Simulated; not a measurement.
## Preparing BaTiO3 (R3m) as a host crystal

Aim: the runs on the perfect crystal BaTiO3 (R3m) that a defect calculation needs first.

Program: an electronic-structure code. Level of theory: plane-wave PAW DFT, PBEsol; relaxation of the host's cell and atoms; PAW set soft_1, in the first sound run; inputs show where later runs differ. Results are calculated unless marked as measured.

### 1. The structure

Symmetry: R3m, No. 160, trigonal system. The conventional cell has a = 5.697 Å, b = 5.697 Å, c = 7.007 Å, α = 90.00°, β = 90.00°, γ = 120.00°. Nearest to Ba lie 12 O at 2.79 to 2.92 Å. Ti has 6 O at 1.89 to 2.16 Å nearest. Nearest to O lie 2 Ti at 1.89 to 2.16 Å and 4 Ba at 2.79 to 2.92 Å. Farther neighbours and most contacts between anions are not listed.

### 2. Host cell relaxation

Cell and atoms are relaxed together, until forces and stress fall under their thresholds.

Input file cell/input.yaml:

```yaml
crystal:
  lattice:
    - [2.8482561, 1.6444414, 2.3355603]
    - [-2.8482561, 1.6444414, 2.3355603]
    - [0.0, -3.2888829, 2.3355603]
  atoms:
    - { symbol: Ba, position: [0.00014604, 0.00014604, 0.00014604] }
    - { symbol: Ti, position: [0.51333771, 0.51333771, 0.51333771] }
    - { symbol: O, position: [0.48895031, 0.97971663, 0.48895031] }
    - { symbol: O, position: [0.48895031, 0.48895031, 0.97971663] }
    - { symbol: O, position: [0.97971663, 0.48895031, 0.48895031] }
basis:
  ecutwfc: 420
  xc_grid: 2
hamiltonian:
  xc: pbesol
  pseudopotentials: { kind: paw, paw: { folder: soft_1 }, xc_functional: pbe }
kpoints:
  mp_grid: { grid: [7, 7, 7] }
scf:
  occupations: { method: fixed }
  max_iter: 100
relax:
  f_tol: 0.005
  max_steps: 60
  cell: {}
output:
  forces: true
  stress: true
checkpoint:
  write: "../cell.run"
  compress: false
  write_wavefunctions: false
  write_every: 100000
```

Started as:

```
dft run input.yaml --threads 4 --pin off --max-ram 17899MiB --backend cpu --events-out ev --progress --plain --runs-dir out
```

Numbers of over 12 decimals in the logs are rounded to 6 here.

Log:

```text
[... repeated set-up lines and file paths are left out, and long positions are rounded to six places ...]
Engine: dft, aarch64-unknown-linux-gnu
Pseudopotentials: kind: paw
Pseudopotential: Ba, paw, valence charge 10, recommended cutoff 420 eV (normal), soft_1/Ba.paw
Pseudopotential: Ti, paw, valence charge 12, recommended cutoff 420 eV (normal), soft_1/Ti.paw
Pseudopotential: O, paw, valence charge 6, recommended cutoff 420 eV (normal), soft_1/O.paw
Functional definition: PBEsol
  exchange = pbesol_x
  correlation = pbesol_c
Crystal: 5 atoms, lattice volume = 65.636 Å³
Basis set: ecut = 420 eV, 1309 PW (Γ), exchange–correlation on 54×54×54 points (8 copies of the dense FFT grid, shifted against one another)
Bands: 25, of which v1, the nominal top of the filled ones, is band 20 counted from 1 (19 counted from 0)
Symmetry: 6 space group operations
Space group: R3m (ITA 160), of the structure as read, at distance tolerance 4.0e-5 Å
k-points: 44 of 343 (time reversal used)
Non-local potential: Ba, projectors of the file, l = 0: 3, l = 1: 2, l = 2: 2, l = 3: 2
Non-local potential: Ti, projectors of the file, l = 0: 3, l = 1: 2, l = 2: 3, l = 3: 1
Non-local potential: O, projectors of the file, l = 0: 2, l = 1: 2, l = 2: 1
PAW form: soft (Blöchl's): semilocal exchange-correlation on the pseudo side does not see the compensation charge
PAW frozen core: Ba, regenerated for the run's functional, and the local potential with it (the file was generated under x = pbe(κ = 0.804, μ = 0.219515), c = pbe(β = 0.066725))
PAW frozen core: Ti, regenerated for the run's functional, and the local potential with it (the file was generated under x = pbe(κ = 0.804, μ = 0.219515), c = pbe(β = 0.066725))
PAW frozen core: O, regenerated for the run's functional, and the local potential with it (the file was generated under x = pbe(κ = 0.804, μ = 0.219515), c = pbe(β = 0.066725))
PAW one-centre angular grid: Ba, 194 points (default); XC on 64 Gauss nodes
PAW one-centre angular grid: Ti, 590 points (default); XC on 64 Gauss nodes
PAW one-centre angular grid: O, 110 points (default); XC on 64 Gauss nodes
Initial density: superposition of atomic densities (chi_scale 0.1, normalization cell, long waves kept (reshape's long-wave potential 0.00 eV rms))
Initial wavefunctions: pseudopotential atomic-orbital guess
Functional: x = pbesol(κ = 0.804, μ = 0.123457), c = pbesol(β = 0.046)
SCF iter   1: F=—  HF=-10028.079019 eV  |F-HF|=—  |Δ(HF+E_count)|=         —  Δρ=5.73e-2  dr2=2.07e0  ethr=3.10e-3  ⟨swp⟩=4.9  Hψ=4304  notcnv=0  defer=86
preconditioner: auto → Resta (q_TF=auto, 2.512 Å⁻¹)  ε∞=5.8  [insulator: Δε(μ)=2.613 eV  Ē_g=11.467 eV  n_scr=18 (ndim 8)  ℏωp=25.1 eV  f_vac=0.000  ε∞_Penn≈5.8]
SCF iter   2: F=—  HF=-10027.691992 eV  |F-HF|=—  |Δ(HF+E_count)|=   3.87e-1  Δρ=2.37e-2  dr2=5.14e-1  ethr=3.10e-3  ⟨swp⟩=2.2  Hψ=1977  notcnv=0  defer=50
SCF iter   3: F=—  HF=-10027.649382 eV  |F-HF|=—  |Δ(HF+E_count)|=   4.26e-2  Δρ=1.83e-2  dr2=2.05e-1  ethr=1.29e-3  ⟨swp⟩=2.3  Hψ=1733  notcnv=0  defer=87
SCF iter   4: F=—  HF=-10027.619680 eV  |F-HF|=—  |Δ(HF+E_count)|=   2.97e-2  Δρ=7.30e-3  dr2=4.18e-2  ethr=5.12e-4  ⟨swp⟩=2.0  Hψ=1723  notcnv=0  defer=85
SCF iter   5: F=—  HF=-10027.614469 eV  |F-HF|=—  |Δ(HF+E_count)|=   5.21e-3  Δρ=1.82e-3  dr2=2.17e-3  ethr=1.05e-4  ⟨swp⟩=2.3  Hψ=1744  notcnv=0  defer=125
SCF iter   6: F=—  HF=-10027.614783 eV  |F-HF|=—  |Δ(HF+E_count)|=   3.14e-4  Δρ=3.83e-4  dr2=8.99e-5  ethr=5.43e-6  ⟨swp⟩=2.0  Hψ=1735  notcnv=0  defer=129
SCF iter   7: F=—  HF=-10027.614507 eV  |F-HF|=—  |Δ(HF+E_count)|=   2.75e-4  Δρ=3.93e-5  dr2=7.40e-7  ethr=2.25e-7  ⟨swp⟩=2.1  Hψ=1778  notcnv=0  defer=51
SCF iter   8: F=-10027.614508 eV  HF=-10027.614508 eV  |F-HF|=5.57e-9  |Δ(HF+E_count)|=   5.66e-7  Δρ=7.82e-6  dr2=4.04e-8  ethr=2.50e-10  ⟨swp⟩=4.8  Hψ=3916  notcnv=0
SCF 1 converged in 8 iterations: F = -10027.614508 eV  dr2 = 4.04e-8
  greatest PAW one-centre occupation: 0.998 electrons in one spin orbital (limit 2), on the Ti atom at site 1 (counted from 0), in its partial waves of l = 0
relax step   1: F+E_penalty+E_count = -10027.61450782 eV  Δ(F+E_penalty+E_count) = +0.000e0 eV  max|allowed force component| = 1.872e-1 eV/Å  Δτ_max = 0.0000 Å  P = -4.579 GPa  Ω = 65.636 Å³  (8 SCF iters, dr2 threshold 1.00e-7 eV, accepted)
[... the SCF cycles and remarks between the steps are left out from here to the last step ...]
relax step   2: F+E_penalty+E_count = -10027.64613203 eV  Δ(F+E_penalty+E_count) = -3.162e-2 eV  max|allowed force component| = 1.233e-1 eV/Å  Δτ_max = 0.0166 Å  P = +0.809 GPa  Ω = 63.400 Å³  energy of the carried Pulay correction = +5.714e-3 eV  (6 SCF iters, dr2 threshold 5.00e-7 eV, accepted)
relax step   3: F+E_penalty+E_count = -10027.64733413 eV  Δ(F+E_penalty+E_count) = -1.202e-3 eV  max|allowed force component| = 9.589e-2 eV/Å  Δτ_max = 0.0122 Å  P = -0.030 GPa  Ω = 63.725 Å³  energy of the carried Pulay correction = +4.870e-3 eV  (5 SCF iters, dr2 threshold 5.00e-7 eV, accepted)
relax step   4: F+E_penalty+E_count = -10027.64743082 eV  Δ(F+E_penalty+E_count) = -9.669e-5 eV  max|allowed force component| = 4.120e-2 eV/Å  Δτ_max = 0.0048 Å  P = -0.063 GPa  Ω = 63.742 Å³  energy of the carried Pulay correction = +4.826e-3 eV  (5 SCF iters, dr2 threshold 5.00e-7 eV, accepted)
relax step   5: F+E_penalty+E_count = -10027.64771461 eV  Δ(F+E_penalty+E_count) = -2.838e-4 eV  max|allowed force component| = 5.793e-2 eV/Å  Δτ_max = 0.0024 Å  P = +0.004 GPa  Ω = 63.697 Å³  energy of the carried Pulay correction = +4.942e-3 eV  (4 SCF iters, dr2 threshold 1.30e-7 eV, accepted)
relax step   6: F+E_penalty+E_count = -10027.64847597 eV  Δ(F+E_penalty+E_count) = -7.614e-4 eV  max|allowed force component| = 4.244e-2 eV/Å  Δτ_max = 0.0145 Å  P = -0.028 GPa  Ω = 63.480 Å³  energy of the carried Pulay correction = +5.506e-3 eV  (6 SCF iters, dr2 threshold 2.10e-7 eV, accepted)
relax step   7: F+E_penalty+E_count = -10027.64857763 eV  Δ(F+E_penalty+E_count) = -1.017e-4 eV  max|allowed force component| = 8.159e-4 eV/Å  Δτ_max = 0.0058 Å  P = -0.002 GPa  Ω = 63.546 Å³  energy of the carried Pulay correction = +5.333e-3 eV  (5 SCF iters, dr2 threshold 1.56e-7 eV, accepted)
relax step   8: F+E_penalty+E_count = -10027.64395593 eV  Δ(F+E_penalty+E_count) = +4.622e-3 eV  max|allowed force component| = 3.105e-4 eV/Å  Δτ_max = 0.0000 Å  P = -0.112 GPa  Ω = 63.546 Å³  stress off target by 1.17e-1 GPa  SCF on the basis re-selected at this cell (its energy is not comparable with the rows above)  (7 SCF iters)
relax step   9: F+E_penalty+E_count = -10027.64417690 eV  Δ(F+E_penalty+E_count) = -2.210e-4 eV  max|allowed force component| = 4.468e-3 eV/Å  Δτ_max = 0.0011 Å  P = +0.058 GPa  Ω = 63.469 Å³  energy of the carried Pulay correction = +2.059e-4 eV  (4 SCF iters, dr2 threshold 3.42e-8 eV, accepted)
relax step  10: F+E_penalty+E_count = -10027.64412807 eV  Δ(F+E_penalty+E_count) = +4.884e-5 eV  max|allowed force component| = 1.649e-4 eV/Å  Δτ_max = 0.0002 Å  P = +0.000 GPa  Ω = 63.489 Å³  energy of the carried Pulay correction = +1.523e-4 eV  (4 SCF iters, dr2 threshold 8.62e-9 eV, accepted)
iter 1 solved again at ethr=1.65e-8 eV; its pass at ethr=3.10e-3 eV (dr2=6.59e-6 eV) is discarded
SCF iter   1: F=—  HF=-10027.644303 eV  |F-HF|=—  |Δ(HF+E_count)|=         —  Δρ=1.45e-5  dr2=8.45e-8  ethr=1.65e-8  ⟨swp⟩=3.7  Hψ=7201  notcnv=0  defer=127
SCF iter   2: F=—  HF=-10027.643969 eV  |F-HF|=—  |Δ(HF+E_count)|=   3.34e-4  Δρ=1.32e-5  dr2=9.62e-8  ethr=2.11e-10  ⟨swp⟩=2.9  Hψ=2044  notcnv=0  defer=77
SCF iter   3: F=—  HF=-10027.643969 eV  |F-HF|=—  |Δ(HF+E_count)|=   1.37e-8  Δρ=5.06e-6  dr2=6.70e-9  ethr=2.11e-10  ⟨swp⟩=2.3  Hψ=1348  notcnv=0  defer=77
SCF iter   4: F=—  HF=-10027.643969 eV  |F-HF|=—  |Δ(HF+E_count)|=   1.25e-9  Δρ=2.33e-6  dr2=1.20e-9  ethr=1.67e-11  ⟨swp⟩=1.9  Hψ=1107  notcnv=0  defer=77
SCF iter   5: F=-10027.643969 eV  HF=-10027.643969 eV  |F-HF|=1.82e-12  |Δ(HF+E_count)|=  5.26e-10  Δρ=1.62e-7  dr2=1.19e-11  ethr=1.00e-12  ⟨swp⟩=2.8  Hψ=4241  notcnv=0
SCF 11 converged in 5 iterations: F = -10027.643969 eV  dr2 = 1.19e-11
relax step  11: F+E_penalty+E_count = -10027.64396943 eV  Δ(F+E_penalty+E_count) = +1.586e-4 eV  max|allowed force component| = 1.518e-4 eV/Å  Δτ_max = 0.0000 Å  P = -0.002 GPa  Ω = 63.489 Å³  stress off target by 1.66e-3 GPa  SCF on the basis re-selected at this cell (its energy is not comparable with the rows above)  (5 SCF iters)
basis re-selected at this cell: Δ(F+E_penalty+E_count) = +1.586e-4 eV, ΔP = -0.002 GPa vs the last step (what re-selecting the basis moved, of the pressure what is left beyond the Pulay correction that the steps carried, after the strain that the cell walked [...]
SCF converged after 5 iterations
Free energy (F): -10027.643969 eV
Harris-Foulkes:  -10027.643969 eV  (|F-HF|=1.82e-12)
Internal energy: -10027.643969 eV  (E = F + TS)
E sigma→0 (E₀):  -10027.643969 eV
Fermi energy:    10.157031 eV
--- Per-component energies (eV) ---
  E_band       = -138.642970
  E_kinetic    = 946.033036
  E_local      = -2175.604810  (includes V_loc(G=0)·N_el)
  E_nonlocal   = 311.170952
  E_hartree    = 835.903099
  E_xc         = -527.581529
  E_vxc        = -550.273919  (∫ρ·V_xc dr)
  E_paw        = -6595.480109  (= ΣΔE_a)
  E_vpaw       = -341.776598  (= ΣTr[D̂ρ^β])
  E_aug_tail   = 0.002195  (compensation charges beyond the density's cutoff)
  E_ewald      = -2822.483489
  E_core_change = 0.396686  (= ΣΔE_core)
  E_smearing   = -0.000000  (= −TS)
  E_closure    = 0.000000  (closes the sum)
  Σ components = -10027.643969   (vs F -10027.643969, Δ=0.00e0)
--- Forces (eV/Å), atoms counted from 1 ---
  atom   1  Ba     0.00000000    -0.00000000     0.00015201
  atom   2  Ti     0.00000000    -0.00000000     0.00012527
  atom   3  O     -0.00012979     0.00007493    -0.00009210
  atom   4  O      0.00000000    -0.00014987    -0.00009210
  atom   5  O      0.00012979     0.00007493    -0.00009210
  max |Σ_I F_I| component: 9.82e-7 eV/Å
--- Stress (GPa, compression-positive) ---
       -0.001663      -0.000000      -0.000000
       -0.000000      -0.001663      -0.000000
       -0.000000      -0.000000      -0.001588
  P = ⅓ Tr σ = -0.0016 GPa (-0.016 kbar)
--- Relaxed structure (9 steps of the walk, 9 accepted, 2 SCFs on fresh bases) ---
  F+E_penalty+E_count = -10027.64396943 eV   max|allowed force component| = 1.518e-4 eV/Å   (the final SCF, on the basis selected at the relaxed cell)
  cell:  # Å, volume = 63.4888 Å³
    - [2.817601, 1.626743, 2.308593]
    - [-2.817601, 1.626743, 2.308593]
    - [0, -3.253485, 2.308593]
  atoms:
    - { symbol: Ba, position: [0.000451, 0.000451, 0.000451] }
    - { symbol: Ti, position: [0.511453, 0.511453, 0.511453] }
    - { symbol: O, position: [0.488484, 0.982228, 0.488484] }
    - { symbol: O, position: [0.488484, 0.488484, 0.982228] }
    - { symbol: O, position: [0.982228, 0.488484, 0.488484] }
```

It took 20 s on 4 threads of Arm Neoverse V1, shared host; peak memory 0.46 GiB.

The steps of the relaxation:

| step | energy less that of the first step (eV) | largest force component (eV/Å) | pressure (GPa) | volume (Å³) |
| --- | --- | --- | --- | --- |
| 1 | 0.0000 | 0.1872 | -4.58 | 65.64 |
| 2 | -0.0316 | 0.1233 | 0.81 | 63.40 |
| 3 | -0.0328 | 0.0959 | -0.03 | 63.73 |
| 4 | -0.0329 | 0.0412 | -0.06 | 63.74 |
| 5 | -0.0332 | 0.0579 | 0.00 | 63.70 |
| 6 | -0.0340 | 0.0424 | -0.03 | 63.48 |
| 7 | -0.0341 | 0.0008 | 0.00 | 63.55 |
| 8 | -0.0294 | 0.0003 | -0.11 | 63.55 |
| 9 | -0.0297 | 0.0045 | 0.06 | 63.47 |
| 10 | -0.0296 | 0.0002 | 0.00 | 63.49 |
| 11* | -0.0295 | 0.0002 | 0.00 | 63.49 |

Relaxation steps marked * repeat the geometry before them on a plane-wave basis chosen anew for their cell, so energy and pressure can jump there. The log counts 2 steps on a newly chosen plane-wave basis, not all of them marked here; energy and pressure can jump at such steps.

The run keeps the 6 symmetry operations that it works with, so distortions that break them were not tested.

| conventional cell, symmetrised | before | after | change |
| --- | --- | --- | --- |
| a (Å) | 5.697 | 5.635 | -1.1 % |
| b (Å) | 5.697 | 5.635 | -1.1 % |
| c (Å) | 7.007 | 6.926 | -1.2 % |
| volume (Å³/atom) | 13.13 | 12.70 | -3.3 % |

The atoms that moved most (Å, as changes of fractional coordinates times the final cell):

```
atom      dx      dy      dz  length
 Ti2   0.000   0.000  -0.013   0.013
  O4   0.000  -0.010   0.004   0.010
  O5   0.008   0.005   0.004   0.010
  O3  -0.008   0.005   0.004   0.010
```

The relaxed structure:

```xyz
5
Lattice="2.8176 1.6267 2.3086 -2.8176 1.6267 2.3086 0.0000 -3.2535 2.3086" Properties=species:S:1:pos:R:3 pbc="T T T"
Ba    0.0000    0.0000    0.0031
Ti    0.0000    0.0000    3.5422
O    -1.3912    0.8032    4.5230
O     0.0000   -1.6064    4.5230
O     1.3912    0.8032    4.5230
```

This step gave:

```yaml
pressure: -0.001638 GPa
```

The relaxation ends with a largest force component of 1.5e-4 eV/Å and a pressure of 0.00 GPa.

(Continued in part 2 of 4.)

[Logs are printed without paths, hosts, clocks, repeated set-up lines and the standing remarks that a program may print on its own settings, such as how far it seeks lower states.]

[Hosts, paths, dates, database ids (printed as entryN), source tags and the programs' standing remarks are cut or masked in the printed files.]

[Runs of the host that timed out are not shown.]

[For some hosts the program warned that the k-mesh of the response run may be too coarse for force constants and the static dielectric constant; such warnings are not always shown.]
